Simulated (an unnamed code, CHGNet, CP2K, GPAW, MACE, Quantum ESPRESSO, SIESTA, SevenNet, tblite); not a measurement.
**SIESTA runs on MgAl2C2 (P-3m1) (90 atoms)**

How do the settings of SIESTA change the result for MgAl2C2 (P-3m1) (90 atoms)? A plane-wave run serves as the yardstick.

Main program and level: SIESTA 5.4.2; the method is named at each step.

### Step 1. Set-up

The cell holds 90 atoms: 18 Mg, 36 Al and 36 C. Its edges and angles: a = 10.131 Å, b = 10.131 Å, c = 11.634 Å, α = 90.0°, β = 90.0°, γ = 120.0°. It derives from MgAl2C2 (P-3m1), repeated 3×3×2. MgAl2C2, space group P-3m1, structure from the Crystallography Open Database, 3 x 3 x 2 conventional cells; every coordinate displaced by a Gaussian of 0.01 Å. Then every atom was moved at random, 0.05 Å r.m.s. a Cartesian component.

The yardstick, on the same geometry:

| Quantity | Value |
| --- | --- |
| method | Kohn-Sham DFT, PBE, SSSP efficiency 1.3.0 pseudopotentials, plane waves (Quantum ESPRESSO 7.5); sssp-pbe-1.3.0-efficiency, cutoffs 45/360 Ry, Γ point |
| r.m.s. force component | 1.396 eV/Å |
| longest force | 4.979 eV/Å |
| pressure | 3.656 GPa |
| gap (highest filled to lowest empty level) | 1.814 eV |
| time | 3.9 min on 2 MPI ranks of Arm Neoverse V2, shared host |
| CPU time | 7.8 min |

### Step 2. PBE, DZP, shift 0.01 Ry, mesh 500 Ry

Method: Kohn-Sham DFT, PBE, PseudoDojo 0.4.1 norm-conserving pseudopotentials (converted to PSML), numerical atomic orbitals (DZP), diagonalisation.

The .psml files are PseudoDojo norm-conserving potentials that we converted to this format, checked against plane waves on the same files for H, C, O, Si, Ge and Ca alone.

Contents of input.fdf:

```
SystemLabel cell
NumberOfAtoms 90
NumberOfSpecies 3
%block ChemicalSpeciesLabel
  1 12 Mg
  2 13 Al
  3 6 C
%endblock ChemicalSpeciesLabel
LatticeConstant 1.0 Ang
%block LatticeVectors
  10.13100 0.00000 0.00000
  -5.06550 8.77370 0.00000
  0.00000 0.00000 11.63400
%endblock LatticeVectors
PAO.BasisSize DZP
PAO.EnergyShift 0.01 Ry
XC.Functional GGA
XC.Authors PBE
MeshCutoff 500 Ry
%block kgrid_Monkhorst_Pack
  1 0 0 0.0
  0 1 0 0.0
  0 0 1 0.0
%endblock kgrid_Monkhorst_Pack
SolutionMethod diagon
OccupationFunction FD
ElectronicTemperature 580 K
SCF.Mixer.Method Pulay
SCF.Mixer.Weight 0.05
SCF.Mixer.History 8
SCF.Mix Hamiltonian
MaxSCFIterations 300
SCF.DM.Tolerance 1e-04
SCF.H.Tolerance 1.0e-3 eV
WriteForces T
Write.HirshfeldPop T
Write.VoronoiPop T
Write.DM F
Write.H F
XML.Write F
AtomicCoordinatesFormat Fractional
%block AtomicCoordinatesAndAtomicSpecies
  0.00131 0.99515 0.00119 1
  0.11553 0.21942 0.18463 2
  0.23121 0.11625 0.31749 2
  0.10720 0.21629 0.37481 3
  0.21734 0.11656 0.12707 3
  0.99653 0.00601 0.49577 1
  0.10679 0.22520 0.68624 2
  0.22095 0.11450 0.80952 2
  0.11056 0.22028 0.87648 3
  0.21998 0.09898 0.63394 3
  0.99991 0.33203 0.99667 1
  0.11245 0.55194 0.17732 2
  0.21768 0.43824 0.31121 2
  0.11679 0.55070 0.37175 3
  0.21685 0.43925 0.13315 3
  0.00712 0.33418 0.50423 1
  0.11970 0.55634 0.68721 2
  0.21719 0.42832 0.81008 2
  0.11515 0.56450 0.85746 3
  0.21916 0.44229 0.63061 3
  0.00535 0.67446 0.00568 1
  0.11077 0.89981 0.19352 2
  0.22213 0.77716 0.30765 2
  0.11552 0.89089 0.37244 3
  0.22890 0.79115 0.13065 3
  0.00422 0.66397 0.49419 1
  0.11302 0.88525 0.69117 2
  0.21519 0.77945 0.81025 2
  0.10948 0.88938 0.87783 3
  0.22730 0.77310 0.63996 3
  0.33241 0.00097 0.99828 1
  0.43641 0.21531 0.18612 2
  0.55971 0.10520 0.31297 2
  0.44335 0.22359 0.37009 3
  0.55439 0.10992 0.13968 3
  0.33150 0.01142 0.50368 1
  0.44012 0.21759 0.68534 2
  0.56197 0.11175 0.80812 2
  0.43603 0.22481 0.86452 3
  0.55604 0.11458 0.63458 3
  0.32845 0.32855 0.99822 1
  0.43984 0.55859 0.17901 2
  0.54991 0.44104 0.31411 2
  0.44652 0.56016 0.37000 3
  0.56057 0.44853 0.13774 3
  0.33230 0.33531 0.49847 1
  0.45028 0.56120 0.68340 2
  0.54943 0.44434 0.81340 2
  0.44452 0.54664 0.87412 3
  0.55597 0.44772 0.63264 3
  0.33076 0.66762 0.99058 1
  0.44878 0.88518 0.18174 2
  0.56250 0.77339 0.30716 2
  0.45535 0.89544 0.37238 3
  0.55107 0.77553 0.12896 3
  0.33825 0.66297 0.49220 1
[... 30 atom lines left out ...]
  0.77931 0.89211 0.69074 2
  0.88932 0.78124 0.81421 2
  0.78783 0.89524 0.85995 3
  0.89427 0.78135 0.63155 3
%endblock AtomicCoordinatesAndAtomicSpecies
```

Command:

```
> OMP_NUM_THREADS=1 mpirun -np 2 siesta < input.fdf > output.txt
```

Log:

```text
Version         : 5.4.2
reinit: System Name:
reinit: System Label: cell
initatom: Reading input for the pseudopotentials and atomic orbitals ----------
Species number:   1 Atomic number:   12 Label: Mg
Species number:   2 Atomic number:   13 Label: Al
Species number:   3 Atomic number:    6 Label: C
Ground state valence configuration (from tables):   3s02  3p00  3d00  4f00
Ground state valence configuration (from tables):   3s02  3p01  3d00  4f00
Ground state valence configuration (from tables):   2s02  2p02  3d00  4f00
---- Processing specs for species: Mg
GGA--PBE XC_GGA_X_PBE--XC_GGA_C_PBE pb
Semicore shell(s) with  8 electrons included in the valence for Mg
---- Processing specs for species: Al
GGA--PBE XC_GGA_X_PBE--XC_GGA_C_PBE pb
---- Processing specs for species: C
GGA--PBE XC_GGA_X_PBE--XC_GGA_C_PBE pb
Semicore shell(s): 2s 2p
Fallback to non-perturbative polarization scheme for Mg
Please see the manual if this is not desired in principle
Mg pseudopotential only contains V_ls up to l=1 -- lmxkb reset.
Al pseudopotential only contains V_ls up to l=2 -- lmxkb reset.
C pseudopotential only contains V_ls up to l=1 -- lmxkb reset.
Using PAO.SplitTailNorm
%block ChemicalSpeciesLabel
    1   12 Mg                      # Species index, atomic number, species label
    2   13 Al                      # Species index, atomic number, species label
    3    6 C                       # Species index, atomic number, species label
%endblock ChemicalSpeciesLabel
%block PAO.Basis                 # Define Basis set
Mg                    4                    # Species label, number of l-shells
 n=2   0   1                         # n, l, Nzeta
   2.332
   1.000
 n=3   0   2                         # n, l, Nzeta
   7.124      5.248
   1.000      1.000
 n=2   1   1                         # n, l, Nzeta
   2.593
   1.000
 n=3   1   1                         # n, l, Nzeta
   7.124
   1.000
Al                    2                    # Species label, number of l-shells
 n=3   0   2                         # n, l, Nzeta
   6.130      4.449
[...]
n=3   1   2 P   1                   # n, l, Nzeta, Polarization, NzetaPol
[...]
C                     2                    # Species label, number of l-shells
 n=2   0   2                         # n, l, Nzeta
[...]
n=2   1   2 P   1                   # n, l, Nzeta, Polarization, NzetaPol
   5.436      3.692
   1.000      1.000
%endblock PAO.Basis
coor:   Atomic-coordinates input format  =     Fractional
siesta: System type = bulk
initatomlists: Number of atoms, orbitals, and projectors:     90  1098  1080
siesta: ******************** Simulation parameters ****************************
Total number of electrons:   432.000000
Total ionic charge:   432.000000
 Kpoints in:            1 . Kpoints trimmed:            1
siesta: k-grid: Number of k-points = 1
siesta: k-points from Monkhorst-Pack grid
siesta: k-cutoff (effective) =     5.065 Ang
siesta: k-point supercell and displacements
siesta: k-grid:     1     0     0      0.000
siesta: k-grid:     0     1     0      0.000
siesta: k-grid:     0     0     1      0.000
                     ====================================
                        Single-point calculation
                     ====================================
outcell: Unit cell vectors (Ang):
       10.131000    0.000000    0.000000
       -5.065500    8.773700    0.000000
        0.000000    0.000000   11.634000
outcell: Cell vector modules (Ang)   :   10.131000   10.130997   11.634000
outcell: Cell angles (23,13,12) (deg):     90.0000     90.0000    120.0000
outcell: Cell volume (Ang**3)        :   1034.1039
Gamma-point calculation with multiply-connected orbital pairs
Gamma-point calculation with multiply-connected orbital pairs
Folding of H and S implicitly performed
Folding of H and S implicitly performed
new_DM -- step:     1
Initializing Density Matrix...
Attempting to read DM from file... Failed...
DM filled with atomic data:
InitMesh: MESH = 120 x 120 x 160 = 2304000
InitMesh: Mesh cutoff (required, used) =   500.000   517.010 Ry
stepf: Fermi-Dirac step function
        iscf     Eharris(eV)        E_KS(eV)     FreeEng(eV)     dDmax    Ef(eV) dHmax(eV)
   scf:    1   -36721.582161   -37143.354219   -37143.354219  1.778746 -5.500747  9.484652
   scf:    2   -37178.426188   -37161.276933   -37161.276933  0.017195 -5.754538  8.461426
   scf:    3   -37242.423409   -37217.398512   -37217.398512  0.130805 -4.776341  4.414627
[...]
scf:   17   -37219.112503   -37219.112503   -37219.112503  0.000053 -4.736591  0.001158
   scf:   18   -37219.112503   -37219.112503   -37219.112503  0.000023 -4.736636  0.000978
SCF Convergence by DM+H criterion
max |DM_out - DM_in|         :     0.0000226249
max |H_out - H_in|      (eV) :     0.0009780693
SCF cycle converged after 18 iterations
Using DM_out to compute the final energy and forces
siesta: E_KS(eV) =           -37219.1125
siesta: E_KS - E_eggbox =    -37219.1125
siesta: Atomic forces (eV/Ang):
     1   -0.267864    0.166636   -0.266652
     2   -1.806413   -0.430627   -2.028923
     3   -1.308734   -0.232241    3.320610
[...]
89   -1.388275   -0.153690   -0.044916
    90   -0.493241   -0.223310    1.430489
----------------------------------------
   Tot    0.205993   -0.021393    0.072676
----------------------------------------
   Max    4.837668
   Res    1.438862    sqrt( Sum f_i^2 / 3N )
----------------------------------------
   Max    4.837668    constrained
Stress tensor Voigt[x,y,z,yz,xz,xy] (kbar):      -82.17      -87.88      -33.61       -2.34        2.99        1.05
(Free)E + p*V (eV/cell)   -37175.2954
Target enthalpy (eV/cell)   -37219.1125
siesta: Program's energy decomposition (eV):
siesta: Ebs     =    -11284.734091
siesta: Eions   =     50861.504085
siesta: Ena     =      7644.395575
siesta: Ekin    =     21416.591308
siesta: Enl     =     -8549.776134
siesta: DEna    =       187.867194
siesta: DUscf   =        40.501137
siesta: Ex      =     -6547.266919
siesta: Ec      =      -549.920579
siesta: Exc     =     -7097.187498
siesta: Eharris =    -37219.112503
siesta: Etot    =    -37219.112503
siesta: FreeEng =    -37219.112503
siesta: Final energy (eV):
siesta:  Band Struct. =  -11284.734091
siesta:       Kinetic =   21416.591308
siesta:       Hartree =   12210.809026
siesta:         Exch. =   -6547.266919
siesta:         Corr. =    -549.920579
siesta:   Exch.-corr. =   -7097.187498
siesta:  Ion-electron =  -48650.659919
siesta:       Ion-ion =  -15098.665419
siesta:         Total =  -37219.112503
siesta:         Fermi =      -4.736636
siesta: Stress tensor (static) (eV/Ang**3):
siesta:    -0.051283    0.000656    0.001865
siesta:     0.000655   -0.054853   -0.001462
siesta:     0.001865   -0.001462   -0.020980
siesta: Cell volume =       1034.103851 Ang**3
siesta: Pressure (static):
siesta:                Solid            Molecule  Units
siesta:           0.00046149          0.00032708  Ry/Bohr**3
siesta:           0.04237207          0.03003156  eV/Ang**3
siesta:          67.88753904         48.11585716  kBar
    Orbital volume contribution        =          68.985736 eV
    (Free)E + p_basis*V_orbitals       =      -37150.126767 eV
    (Free)Eharris+ p_basis*V_orbitals  =      -37150.126767 eV
Hirshfeld Atomic Populations:
Atom #   charge [q] valence [e]  Species
     1     0.357592    9.642408  Mg
     2     0.158959    2.841041  Al
     3     0.144238    2.855762  Al
     4    -0.331579    4.331579  C
     5    -0.332113    4.332113  C
     6     0.354471    9.645529  Mg
     7     0.157086    2.842914  Al
[...]
9    -0.322998    4.322998  C
[...]
11     0.366763    9.633237  Mg
[...]
--------------------
 Total     0.000014
Voronoi Atomic Populations:
Atom #   charge [q] valence [e]  Species
[...]
81     0.509099    9.490901  Mg
[...]
86     0.497930    9.502070  Mg
    87     0.277504    2.722496  Al
    88     0.272197    2.727803  Al
    89    -0.529824    4.529824  C
    90    -0.531469    4.531469  C
--------------------
 Total     0.000014
```

Banners, paths, timers and routine set-up lines are dropped from the logs unmarked, and long logs keep their key lines alone; longer cuts are marked.

Compared with the plane-wave run:

| Quantity | Value |
| --- | --- |
| r.m.s. force component | 1.439 eV/Å |
| r.m.s. difference of force components | 91.63 meV/Å |
| longest difference of force vectors | 270.8 meV/Å |
| force difference over r.m.s. force | 6.565 % |
| slope of forces against the reference's | 1.029 |
| correlation of force components | 0.9984 |
| gap (highest filled to lowest empty level) | 1.728 eV |
| gap difference | -0.0865 eV |
| pressure | 6.789 GPa |
| pressure difference | 3.133 GPa |

Length of the force difference by element (eV/Å):

| element | atoms | mean | most |
| --- | --- | --- | --- |
| Al | 36 | 0.16 | 0.27 |
| C | 36 | 0.17 | 0.21 |
| Mg | 18 | 0.089 | 0.14 |

Levels nearest the highest filled one (eV from it): -0.82, -0.71, -0.70, -0.67, -0.57, -0.53, -0.50, -0.47, -0.18, -0.17, 0.00, 0.00, 1.73, 1.78, 2.12, 2.21, 2.29, 2.31, 2.37, 2.38, 2.44, 2.48, 2.51, 2.54.

Local excerpt of 13 atoms (numbers count through the whole input) about Mg56, picked at random; x, y, z are measured from there.

| atom | x | y | z | distance (Å) | bonds | Hirshfeld charge (e) | Fx | Fy | Fz (eV/Å) |
| --- | --- | --- | --- | --- | --- | --- | --- | --- | --- |
| Mg56 | 0.00 | 0.00 | 0.00 | 0.00 | 6 | 0.35 | -0.35 | 0.50 | 0.07 |
| C44 | 1.62 | -0.90 | -1.42 | 2.33 | 7 | -0.34 | -0.16 | -0.82 | -1.61 |
| C14 | -1.67 | -0.99 | -1.40 | 2.40 | 7 | -0.34 | -0.82 | 0.54 | -1.50 |
| C60 | 1.60 | 0.98 | 1.50 | 2.40 | 7 | -0.32 | 0.31 | 0.95 | 2.06 |
| C54 | 0.01 | 2.04 | -1.39 | 2.47 | 7 | -0.34 | -0.49 | -1.48 | -1.78 |
| C20 | -0.09 | -1.94 | 1.61 | 2.52 | 7 | -0.33 | 0.91 | -0.31 | 1.00 |
| C30 | -1.68 | 0.97 | 1.72 | 2.59 | 7 | -0.35 | -0.63 | 1.03 | -0.09 |
| Al13 | -0.08 | -1.97 | -2.11 | 2.89 | 4 | 0.15 | 0.35 | 0.44 | 3.18 |
| Al47 | 1.65 | -0.89 | 2.22 | 2.91 | 4 | 0.16 | -0.73 | -0.90 | -2.15 |
| Al53 | 1.71 | 0.97 | -2.15 | 2.92 | 4 | 0.15 | -1.15 | 0.59 | 4.14 |
| Al23 | -1.75 | 1.00 | -2.15 | 2.95 | 4 | 0.16 | 0.80 | 0.16 | 3.32 |
| Al17 | -1.67 | -0.94 | 2.27 | 2.97 | 4 | 0.16 | -0.82 | 0.21 | -2.81 |
| Al57 | -0.05 | 2.05 | 2.27 | 3.06 | 4 | 0.16 | -1.13 | -1.52 | -3.63 |

Forces lie 6.6 % from the reference's.

### Step 3. PBE, DZ, shift 0.01 Ry, mesh 500 Ry

Method: Kohn-Sham DFT, PBE, PseudoDojo 0.4.1 norm-conserving pseudopotentials (converted to PSML), numerical atomic orbitals (DZ), diagonalisation.

Changes to input.fdf since step 2:

```diff
@@ -14,3 +14,3 @@
 %endblock LatticeVectors
-PAO.BasisSize DZP
+PAO.BasisSize DZ
 PAO.EnergyShift 0.01 Ry
```

Log:

```text
Version         : 5.4.2
reinit: System Name:
reinit: System Label: cell
initatom: Reading input for the pseudopotentials and atomic orbitals ----------
Species number:   1 Atomic number:   12 Label: Mg
Species number:   2 Atomic number:   13 Label: Al
Species number:   3 Atomic number:    6 Label: C
Ground state valence configuration (from tables):   3s02  3p00  3d00  4f00
[... lines left out ...]
SCF Convergence by DM+H criterion
[... lines left out ...]
SCF cycle converged after 20 iterations
[... lines left out ...]
   Max    5.736337
[... lines left out ...]
   Max    5.736337    constrained
Stress tensor Voigt[x,y,z,yz,xz,xy] (kbar):     -125.23     -132.00     -116.42       -1.76        3.12        1.30
[... lines left out ...]
siesta: FreeEng =    -37184.319906
[... lines left out ...]
siesta:         Fermi =      -4.245257
[... lines left out ...]
siesta:         124.54947842         73.61819776  kBar
[... lines left out ...]
    (Free)E + p_basis*V_orbitals       =      -37138.973380 eV
    (Free)Eharris+ p_basis*V_orbitals  =      -37138.973380 eV
Hirshfeld Atomic Populations:
Atom #   charge [q] valence [e]  Species
     1     0.345873    9.654127  Mg
     2     0.166686    2.833314  Al
     3     0.154198    2.845802  Al
     4    -0.336142    4.336142  C
     5    -0.332611    4.332611  C
     6     0.343131    9.656869  Mg
     7     0.165189    2.834811  Al
[...]
9    -0.324403    4.324403  C
[...]
11     0.362700    9.637300  Mg
[...]
--------------------
 Total     0.000006
Voronoi Atomic Populations:
Atom #   charge [q] valence [e]  Species
[...]
81     0.513394    9.486606  Mg
[...]
86     0.500769    9.499231  Mg
    87     0.275109    2.724891  Al
    88     0.270546    2.729454  Al
    89    -0.529672    4.529672  C
    90    -0.533755    4.533755  C
--------------------
 Total     0.000006
```

Numbers from this run, and their distance from the reference:

```yaml
r_m_s_force_component: 1.663 eV/Å
r_m_s_difference_of_force_components: 500.8 meV/Å
longest_difference_of_force_vectors: 1319 meV/Å
force_difference_over_r_m_s_force: 35.88 %
slope_of_forces_against_the_reference_s: 1.145
correlation_of_force_components: 0.9614
spacing_of_highest_filled_and_lowest_empty_level: 2.012 eV
gap_difference: 0.1973 eV
pressure: 12.45 GPa
pressure_difference: 8.799 GPa
```

This is a coarse setting, run to see what it loses.

Against the first run (6.6 %), the force difference from the reference is 36 %, with 684 basis functions against 1098: the smaller basis costs accuracy.

### Step 4. Side by side

Differences are against the plane-wave reference, forces as r.m.s. over components; share is that over the reference's r.m.s. force, slope the least-squares factor from reference forces to these. Total energies of different programs have different zeros and aren't compared.

| run | Δ force, r.m.s. (meV/Å) | share (%) | slope | Δ pressure (GPa) | Δ gap (eV) | cores | CPU time | memory (GiB) |
| --- | --- | --- | --- | --- | --- | --- | --- | --- |
| reference | - | - | - | - | - | 2 | 7.8 min | 2.4 |
| SIESTA PBE, DZP, shift 0.01 Ry, mesh 500 Ry | 91.6 | 6.57 | 1.029 | 3.13 | -0.0865 | 2 | - | - |
| SIESTA PBE, DZ, shift 0.01 Ry, mesh 500 Ry (coarse) | 501 | 35.9 | 1.145 | 8.80 | 0.197 | 2 | - | - |

Rows marked coarse were listed beforehand as settings not expected to be converged; some can still land near the reference.

CPU time is summed over cores on a shared host, where runs went side by side, so it is rough. Memory under MPI is the largest rank's times the ranks.

### Step 5. Results

```yaml
nearest_in_forces: SIESTA PBE, DZP, shift 0.01 Ry, mesh 500 Ry, 6.6 %
```

The PBE run in local orbitals, coarse settings apart, differs by 6.6 % (SIESTA PBE, DZP, shift 0.01 Ry, mesh 500 Ry); basis, grid and potentials can all enter. Runs with settings chosen to be coarse differ by 36 % (SIESTA PBE, DZ, shift 0.01 Ry, mesh 500 Ry), their programs' other errors included. SIESTA PBE, DZ, shift 0.01 Ry, mesh 500 Ry stiffens the forces by a factor of 1.15 while following their directions (correlation 0.961); the slopes of the 2 SIESTA runs lie between 1.03 and 1.15. At the same functional, gaps differ from the reference's 1.81 eV by between -0.09 and +0.20 eV. These are spacings on the run's k-points, which needn't hold the band edges. In pressure, SIESTA PBE, DZ, shift 0.01 Ry, mesh 500 Ry misses by +8.8 GPa, at the same functional. The potentials hold different valence shells: 288 electrons in the reference, 432 in SIESTA; this bears on differences. The reference's pressure holds the uncorrected Pulay stress of its 45 Ry basis, so small pressure differences, and their order, may be the reference's own error. The reference's stress is far from hydrostatic: its diagonal is 5.6, 6.0, -0.6 GPa, compression counted positive. The published positions, changed by the recipe (random displacements or longer bonds to H), lie far from the minimum at this level of theory. The reference's pressure of 3.7 GPa belongs to a cell and atoms that aren't relaxed at this level. The electronic-structure runs sample only Γ, in a cell whose shortest periodic width is 9 Å.

[Also dropped from logs without a mark: logging warnings of Python, and SIESTA's first energy breakdown and zero terms.]

[Logs are printed without paths, hosts, clocks, repeated set-up lines and the standing remarks that a program may print on its own settings, such as how far it seeks lower states.]

[Hosts, paths, dates, database ids (printed as entryN), source tags and the programs' standing remarks are cut or masked in the printed files.]

[In the cut log the line «Semicore shell(s)» belongs to another species than the heading above it.]
